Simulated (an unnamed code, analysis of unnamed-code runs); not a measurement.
# Charge state 0 of V_Br (site 2) in Li6MgBr8 (Fm-3m)

One charge state (0) of a vacancy in Li6MgBr8 (Fm-3m), run in a cell of 120 host atoms with 1 Br taken out.

Method: plane-wave PAW DFT, PBEsol; relaxation and single points of a defect supercell, in the unnamed code.

## (1) The starting structure

The cell holds 119 atoms: 48 Li, 8 Mg and 63 Br. Its edges and angles: a = 15.340 Å, b = 15.340 Å, c = 15.340 Å, α = 60.0°, β = 60.0°, γ = 60.0°. It derives from Li6MgBr8 (space group Fm-3m). Nearest the centre at fractional (0.375, 0.375, 0.375): Li20 at 2.71 Å, Li33 at 2.71 Å, Li62 at 2.71 Å, Li46 at 2.71 Å, Li94 at 2.71 Å, Li75 at 2.71 Å, Br41 at 3.84 Å, Br12 at 3.84 Å.

Screening for the image-charge correction: ε∞ = 3.52, ε0 = 11.03, from a response run on this crystal (DFPT, PBEsol) at that run's own cell.

The cell's shortest repeat is 15.3 Å.

The run is spin-polarised, with the moment locked to 1 μB.

## (2) Relaxation, PBEsol

Random displacements of about 0.08 Å break the site symmetry at the start, so that the relaxation can reach a distorted minimum if there is one. Forces are taken at the zone centre alone. The electron count is odd, so at least one spin is unpaired; this run locks the moment at 1 μB.

q0_M1.relax_smeared/input.yaml

```yaml
crystal:
  lattice:
    - [0.0, 5.42357296, 5.42357296]
    - [5.42357296, 0.0, 5.42357296]
    - [5.42357296, 5.42357296, 0.0]
  atoms:
    - { symbol: Li, position: [0.0, 0.5, 0.0] }
    - { symbol: Li, position: [0.5, 0.0, 0.0] }
    - { symbol: Li, position: [0.0, 0.5, 0.5] }
    - { symbol: Li, position: [0.5, 0.0, 0.5] }
    - { symbol: Li, position: [0.0, 0.0, 0.5] }
    - { symbol: Li, position: [0.5, 0.5, 0.0] }
    - { symbol: Mg, position: [0.0, 0.0, 0.0] }
    - { symbol: Br, position: [0.25, 0.25, 0.25] }
    - { symbol: Br, position: [0.75, 0.75, 0.75] }
    - { symbol: Br, position: [0.24494824, 0.75505176, 0.24494824] }
    - { symbol: Br, position: [0.24494824, 0.75505176, 0.75505176] }
    - { symbol: Br, position: [0.75505176, 0.24494824, 0.24494824] }
    - { symbol: Br, position: [0.75505176, 0.75505176, 0.24494824] }
    - { symbol: Br, position: [0.24494824, 0.24494824, 0.75505176] }
    - { symbol: Br, position: [0.75505176, 0.24494824, 0.75505176] }
  supercell: [2, 2, 2]
  defects: [{ vacancy: 8 }]
basis:
  ecutwfc: 420
  xc_grid: 2
hamiltonian:
  xc: pbesol
kpoints:
  mp_grid: { grid: [1, 1, 1] }
magnetization:
  spin_polarized: true
  initial_magnetization: 1
  spin_locking: { lock_magnetization: hard }
scf:
  occupations: { method: fermi_dirac, width: 0.01 }
  max_iter: 60
output:
  forces: true
  charged_corrections: { epsilon: 3.52, static_epsilon: 11.03 }
relax:
  f_tol: 0.01
  max_steps: 80
  random_displacement: { amplitude: 0.08, seed: 8 }
checkpoint:
  write: "../q0_M1.relax_smeared.run"
  compress: false
  write_wavefunctions: true
  write_every: 100000
```

Command:

```bash
> dft run input.yaml --threads 4 --pin off --max-ram 7536MiB --backend cpu --events-out ev --progress --plain --runs-dir out
```

Numbers of over 12 decimals in the logs are rounded to 6 here.

Log:

```text
[... repeated set-up lines and file paths are left out, and long positions are rounded to six places ...]
Engine: dft, x86_64-unknown-linux-gnu
Pseudopotentials: kind: paw
Pseudopotential: Li, paw, valence charge 3, recommended cutoff 420 eV (normal), Li.paw
Pseudopotential: Mg, paw, valence charge 10, recommended cutoff 420 eV (normal), Mg.paw
Pseudopotential: Br, paw, valence charge 7, recommended cutoff 420 eV (normal), Br.paw
Functional definition: PBEsol
  exchange = pbesol_x
  correlation = pbesol_c
Crystal: 119 atoms, lattice volume = 2552.563 Å³
Basis set: ecut = 420 eV, 49805 PW (Γ), exchange–correlation on 216×216×216 points (8 copies of the dense FFT grid, shifted against one another)
Bands: 452, of which v1, the nominal top of the filled ones, is band 333 counted from 1 (332 counted from 0)
Symmetry: 1 space group operations
k-points: 1
Non-local potential: Li, projectors of the file, l = 0: 3, l = 1: 2, l = 2: 1
Non-local potential: Mg, projectors of the file, l = 0: 3, l = 1: 2, l = 2: 1
Non-local potential: Br, projectors of the file, l = 0: 2, l = 1: 2, l = 2: 2
PAW form: soft (Blöchl's): semilocal exchange-correlation on the pseudo side does not see the compensation charge
PAW frozen core: Mg, regenerated for the run's functional, and the local potential with it (the file was generated under x = pbe(κ = 0.804, μ = 0.219515), c = pbe(β = 0.066725))
PAW frozen core: Br, regenerated for the run's functional, and the local potential with it (the file was generated under x = pbe(κ = 0.804, μ = 0.219515), c = pbe(β = 0.066725))
PAW one-centre angular grid: Li, 110 points (default); XC on 64 Gauss nodes
PAW one-centre angular grid: Mg, 110 points (default); XC on 64 Gauss nodes
PAW one-centre angular grid: Br, 110 points (default); XC on 64 Gauss nodes
Initial density: superposition of atomic densities (chi_scale 0.1, normalization cell, long waves kept (reshape's long-wave potential 0.21 eV rms))
Starting moments: Σ|m| = 1 μB on 119 of 119 sites
Initial wavefunctions: pseudopotential atomic-orbital guess
Functional: x = pbesol(κ = 0.804, μ = 0.123457), c = pbesol(β = 0.046)
SCF iter   1: F=—  HF=-197632.728153 eV  |F-HF|=—  |Δ(HF+E_count)|=         —  Δρ=1.78e-2 (↑1.71e-2 ↓1.78e-2)  dr2=4.47e1  dr2_m=3.30e-2  M=1.000 μB ∫|m|=1.010 μB  β_m=0.30  ethr=3.10e-3  ⟨swp⟩=7.0  Hψ=4104  notcnv=0  defer=186
preconditioner: auto → Resta (q_TF=auto, 2.180 Å⁻¹)  ε∞=3.8  [insulator: Δε(μ)=1.145 eV  Ē_g=8.550 eV  σ=0.010 eV  W_gap=1.00  n_scr=458 (ndim 8)  ℏωp=14.3 eV  f_vac=0.002  D(μ)=0.00/eV (n_scr^D=0)  ε∞_Penn≈3.8]
spin=Collinear: Resta preconditioning applied to the charge; magnetization (m = ρ↑ − ρ↓) channel mixes plain (no charge-response kernel on spin).
SCF iter   2: F=—  HF=-197624.225911 eV  |F-HF|=—  |Δ(HF+E_count)|=    8.50e0  Δρ=1.20e-2 (↑1.15e-2 ↓1.20e-2)  dr2=1.92e1  dr2_m=1.79e-2  M=1.000 μB ∫|m|=1.012 μB  β_m=0.58  ethr=3.10e-3  ⟨swp⟩=2.5  Hψ=1675  notcnv=0  defer=231
SCF iter   3: F=—  HF=-197618.422204 eV  |F-HF|=—  |Δ(HF+E_count)|=    5.80e0  Δρ=2.17e-3 (↑2.11e-3 ↓2.17e-3)  dr2=6.72e-1  dr2_m=3.76e-4  M=1.000 μB ∫|m|=1.030 μB  β_m=0.79  ethr=2.88e-3  ⟨swp⟩=4.0  Hψ=2412  notcnv=0  defer=222
SCF iter   4: F=—  HF=-197618.311054 eV  |F-HF|=—  |Δ(HF+E_count)|=   1.11e-1  Δρ=3.60e-4 (↑3.53e-4 ↓3.60e-4)  dr2=2.37e-2  dr2_m=1.34e-5  M=1.000 μB ∫|m|=1.034 μB  β_m=0.89  ethr=1.01e-4  ⟨swp⟩=3.5  Hψ=1383  notcnv=0  defer=222
SCF iter   5: F=—  HF=-197618.324275 eV  |F-HF|=—  |Δ(HF+E_count)|=   1.32e-2  Δρ=1.07e-4 (↑1.06e-4 ↓1.07e-4)  dr2=2.91e-3  dr2_m=1.77e-6  M=1.000 μB ∫|m|=1.034 μB  β_m=0.95  ethr=3.57e-6  ⟨swp⟩=5.0  Hψ=1392  notcnv=0  defer=222
SCF iter   6: F=—  HF=-197618.325629 eV  |F-HF|=—  |Δ(HF+E_count)|=   1.35e-3  Δρ=3.45e-5 (↑3.45e-5 ↓3.31e-5)  dr2=2.55e-4  dr2_m=9.72e-8  M=1.000 μB ∫|m|=1.034 μB  β_m=0.96  ethr=4.38e-7  ⟨swp⟩=4.0  Hψ=1379  notcnv=0  defer=222
SCF iter   7: F=—  HF=-197618.325895 eV  |F-HF|=—  |Δ(HF+E_count)|=   2.66e-4  Δρ=9.58e-6 (↑9.37e-6 ↓9.58e-6)  dr2=2.08e-5  dr2_m=1.04e-8  M=1.000 μB ∫|m|=1.034 μB  β_m=0.98  ethr=3.84e-8  ⟨swp⟩=2.0  Hψ=1572  notcnv=0  defer=222
SCF iter   8: F=-197618.325924 eV  HF=-197618.325923 eV  |F-HF|=1.35e-6  |Δ(HF+E_count)|=   2.76e-5  Δρ=2.63e-6 (↑2.63e-6 ↓2.63e-6)  dr2=1.02e-6  dr2_m=6.35e-10  M=1.000 μB ∫|m|=1.034 μB  ethr=3.76e-10  ⟨swp⟩=4.0  Hψ=2621  notcnv=0
SCF 1 converged in 8 iterations: F = -197618.325924 eV  dr2 = 1.02e-6
  greatest PAW one-centre occupation: 1.000 electrons in one spin orbital (limit 2), on the Mg atom at site 95 (counted from 0), in its partial waves of l = 0
relax step   1: F+E_penalty+E_count = -197618.32592413 eV  Δ(F+E_penalty+E_count) = +0.000e0 eV  max|allowed force component| = 6.946e-1 eV/Å  Δτ_max = 0.0000 Å  (8 SCF iters, dr2 threshold 2.50e-6 eV, accepted)
[... the SCF cycles and remarks between the steps are left out from here to the last step ...]
relax step   2: F+E_penalty+E_count = -197618.90339703 eV  Δ(F+E_penalty+E_count) = -5.775e-1 eV  max|allowed force component| = 3.650e-1 eV/Å  Δτ_max = 0.1933 Å  (5 SCF iters, dr2 threshold 3.02e-5 eV, accepted)
relax step   3: F+E_penalty+E_count = -197619.25480811 eV  Δ(F+E_penalty+E_count) = -3.514e-1 eV  max|allowed force component| = 1.249e-2 eV/Å  Δτ_max = 0.1131 Å  (5 SCF iters, dr2 threshold 8.32e-6 eV, accepted)
relax step   4: F+E_penalty+E_count = -197619.25480966 eV  Δ(F+E_penalty+E_count) = -1.552e-6 eV  max|allowed force component| = 1.247e-2 eV/Å  Δτ_max = 0.0000 Å  (4 SCF iters, accepted)
SCF iter   1: F=—  HF=-197619.258037 eV  |F-HF|=—  |Δ(HF+E_count)|=         —  Δρ=2.73e-4 (↑2.53e-4 ↓2.73e-4)  dr2=6.53e-3  dr2_m=6.07e-6  M=1.000 μB ∫|m|=1.035 μB  β_m=0.30  ethr=7.60e-6  ⟨swp⟩=6.0  Hψ=2233  notcnv=0  defer=226
SCF iter   2: F=—  HF=-197619.257397 eV  |F-HF|=—  |Δ(HF+E_count)|=   6.40e-4  Δρ=1.92e-4 (↑1.78e-4 ↓1.92e-4)  dr2=3.12e-3  dr2_m=3.21e-6  M=1.000 μB ∫|m|=1.035 μB  β_m=0.64  ethr=9.81e-7  ⟨swp⟩=1.5  Hψ=1041  notcnv=0  defer=226
SCF iter   3: F=—  HF=-197619.256913 eV  |F-HF|=—  |Δ(HF+E_count)|=   4.85e-4  Δρ=1.92e-5 (↑1.83e-5 ↓1.92e-5)  dr2=4.27e-5  dr2_m=2.16e-8  M=1.000 μB ∫|m|=1.035 μB  β_m=0.81  ethr=4.69e-7  ⟨swp⟩=2.0  Hψ=1234  notcnv=0  defer=226
SCF iter   4: F=—  HF=-197619.257013 eV  |F-HF|=—  |Δ(HF+E_count)|=   1.01e-4  Δρ=4.42e-6 (↑4.24e-6 ↓4.42e-6)  dr2=1.28e-6  dr2_m=6.09e-9  M=1.000 μB ∫|m|=1.035 μB  β_m=0.90  ethr=6.42e-9  ⟨swp⟩=2.0  Hψ=1172  notcnv=0  defer=226
SCF iter   5: F=-197619.257014 eV  HF=-197619.257014 eV  |F-HF|=4.75e-8  |Δ(HF+E_count)|=   1.16e-6  Δρ=8.81e-7 (↑8.22e-7 ↓8.81e-7)  dr2=6.58e-8  dr2_m=4.36e-10  M=1.000 μB ∫|m|=1.035 μB  ethr=1.50e-11  ⟨swp⟩=4.5  Hψ=2796  notcnv=0
SCF 5 converged in 5 iterations: F = -197619.257014 eV  dr2 = 6.58e-8
relax step   5: F+E_penalty+E_count = -197619.25701430 eV  Δ(F+E_penalty+E_count) = -2.205e-3 eV  max|allowed force component| = 2.085e-3 eV/Å  Δτ_max = 0.0175 Å  (5 SCF iters, accepted)
NSCF: frozen V_eff on 1 k-points
the band table was solved once a step of the walk had ended and its energy, with any forces and stress, was formed, with the checks that follow a solve (4331 applications of the Hamiltonian). They found nothing against the state; [...]
SCF converged after 5 iterations
Magnetization: 1.0000 μB (333.0000 up, 332.0000 down)
Absolute magnetization: 1.0359 μB (∫|ρ↑−ρ↓|, with the PAW one-centre terms)
Spin contamination: 0.0014 ħ² per cell (⟨S²⟩ above its minimum at these occupations)
Per-site moments (μB) at R_I (Å): [(9.222176059902396e-5, 1.118592), (9.234371577152447e-5, 1.118738), (9.20722199980288e-5, 1.118431), [... 116 left out ...]
Free energy (F): -197619.257014 eV
Harris-Foulkes:  -197619.257014 eV  (|F-HF|=4.75e-8)
Internal energy: -197619.257014 eV  (E = F + TS)
E sigma→0 (E₀):  -197619.257014 eV
Fermi energy:    6.239966 (↑ 6.400208, ↓ 4.499524) eV
--- Per-component energies (eV) ---
  E_band       = -7996.677792
  E_kinetic    = 10108.771606
  E_local      = -34470.144953  (includes V_loc(G=0)·N_el)
  E_nonlocal   = 3629.589233
  E_hartree    = 10908.358911
  E_xc         = -17265.421826
  E_vxc        = -7564.891548  (∫ρ·V_xc dr)
  E_paw        = -141971.533689  (= ΣΔE_a)
  E_vpaw       = -1516.719704  (= ΣTr[D̂ρ^β])
  E_aug_tail   = 0.000703  (compensation charges beyond the density's cutoff)
  E_ewald      = -28565.160929
  E_core_change = 6.283929  (= ΣΔE_core)
  E_smearing   = -0.000000  (= −TS)
  E_closure    = -0.000000  (closes the sum)
  Σ components = -197619.257014   (vs F -197619.257014, Δ=0.00e0)
--- Forces (eV/Å), atoms counted from 1 ---
  atom   1  Li     0.00060656     0.00002962    -0.00073925
  atom   2  Li     0.00023596    -0.00010720    -0.00030092
  [... 7 atoms left out ...]
  atom  10  Br     0.00017263     0.00102771     0.00043409
  [... 9 atoms left out ...]
  atom  20  Li     0.00037466     0.00023095    -0.00062536
  [... 3 atoms left out ...]
  atom  24  Br    -0.00017923    -0.00040204     0.00010577
  [... 2 atoms left out ...]
  atom  27  Br     0.00008367     0.00013918     0.00059503
  [... 5 atoms left out ...]
  atom  33  Li     0.00011902     0.00049539     0.00006633
  [... 9 atoms left out ...]
  atom  43  Br    -0.00012853    -0.00034092    -0.00047247
  [... 2 atoms left out ...]
  atom  46  Li     0.00015215    -0.00070225     0.00052330
  [... 15 atoms left out ...]
  atom  62  Li     0.00027758    -0.00001477     0.00051683
  [... 12 atoms left out ...]
  atom  75  Li     0.00026158    -0.00152325    -0.00037918
  [... 18 atoms left out ...]
  atom  94  Li     0.00052421     0.00026431    -0.00208482
  [... 25 atoms left out ...]
  max |Σ_I F_I| component: 1.21e-4 eV/Å
--- Band table (eV) ---
  k-point 0 ↑: bands = ["-71.4470", "-71.4469", "-71.4469", "-71.4467", [... 444 left out ...] "11.0728", "11.0729", "11.1778", "11.1779"]
  k-point 0 ↓: bands = ["-71.4470", "-71.4469", "-71.4469", "-71.4468", [... 444 left out ...] "11.0778", "11.0779", "11.1847", "11.1847"]
--- Relaxed structure (5 steps of the walk, 5 accepted, 0 SCFs on fresh bases) ---
  F+E_penalty+E_count = -197619.25701430 eV   max|allowed force component| = 2.085e-3 eV/Å
  atoms:
    - { symbol: Li, position: [0.000523, 0.249902, -0.000596] }
    - { symbol: Li, position: [0.250561, -0.000175, -0.000552] }
    [... 7 atoms left out ...]
    - { symbol: Br, position: [0.124676, 0.377159, 0.376742] }
    [... 9 atoms left out ...]
    - { symbol: Li, position: [0.251738, 0.251105, 0.498171] }
    [... 3 atoms left out ...]
    - { symbol: Br, position: [0.124726, 0.377100, 0.620686] }
    [... 2 atoms left out ...]
    - { symbol: Br, position: [0.377785, 0.377135, 0.620687] }
    [... 5 atoms left out ...]
    - { symbol: Li, position: [0.251628, 0.498714, 0.250598] }
    [... 9 atoms left out ...]
    - { symbol: Br, position: [0.124745, 0.621011, 0.376806] }
    [... 2 atoms left out ...]
    - { symbol: Li, position: [0.251714, 0.498576, 0.498367] }
    [... 15 atoms left out ...]
    - { symbol: Li, position: [0.499349, 0.250973, 0.250647] }
    [... 12 atoms left out ...]
    - { symbol: Li, position: [0.499506, 0.250896, 0.498406] }
    [... 18 atoms left out ...]
    - { symbol: Li, position: [0.499514, 0.498914, 0.250379] }
    [... 25 atoms left out ...]
```

The job ended after 2.6 min (4 threads of Intel Xeon Platinum 8488C (Sapphire Rapids), shared host; peak memory 6.3 GiB).

The steps of the relaxation:

```csv
step,energy less that of the first step (eV),largest force component (eV/Å)
1,0.0000,0.6946
2,-0.5775,0.3650
3,-0.9289,0.0125
4,-0.9289,0.0125
5,-0.9311,0.0021
```

The atoms that moved most (Å, from the sites as typed, ahead of the random displacement, the mean shift of all atoms taken out):

```csv
atom,dx,dy,dz,length
Li20,-0.001,-0.001,0.027,0.027
Li46,-0.026,0.001,-0.001,0.026
Li62,0.025,0.000,0.000,0.025
Li33,0.000,0.024,0.000,0.024
Br44,-0.017,-0.005,-0.017,0.024
Br43,-0.016,0.017,0.005,0.024
Br70,-0.005,-0.017,-0.016,0.024
Br69,0.017,0.005,-0.017,0.024
```

The largest force component ends at 0.0021 eV/Å, within the tolerance of 0.01 eV/Å. The energy fell by 0.93 eV, counted from the randomly displaced start.

The atoms nearest to the centre after the run:

```csv
atom,distance (Å)
Li46,2.679
Li20,2.681
Li33,2.688
Li75,2.689
Li62,2.694
Li94,2.695
Br24,3.804
Br43,3.807
Br27,3.807
Br44,3.809
Br26,3.810
Br10,3.810
Br70,3.814
Br14,3.815
Br41,3.815
Br73,3.817
```

(Continued in part 2 of 2.)

[Logs are printed without paths, hosts, clocks, repeated set-up lines and the standing remarks that a program may print on its own settings, such as how far it seeks lower states.]

[Hosts, paths, dates, database ids (printed as entryN), source tags and the programs' standing remarks are cut or masked in the printed files.]

[A defect's name tells the site on which it was built; relaxed atoms can leave that site.]

[For some hosts the program warned that the k-mesh of the response run may be too coarse for force constants and the static dielectric constant; such warnings are not shown here.]
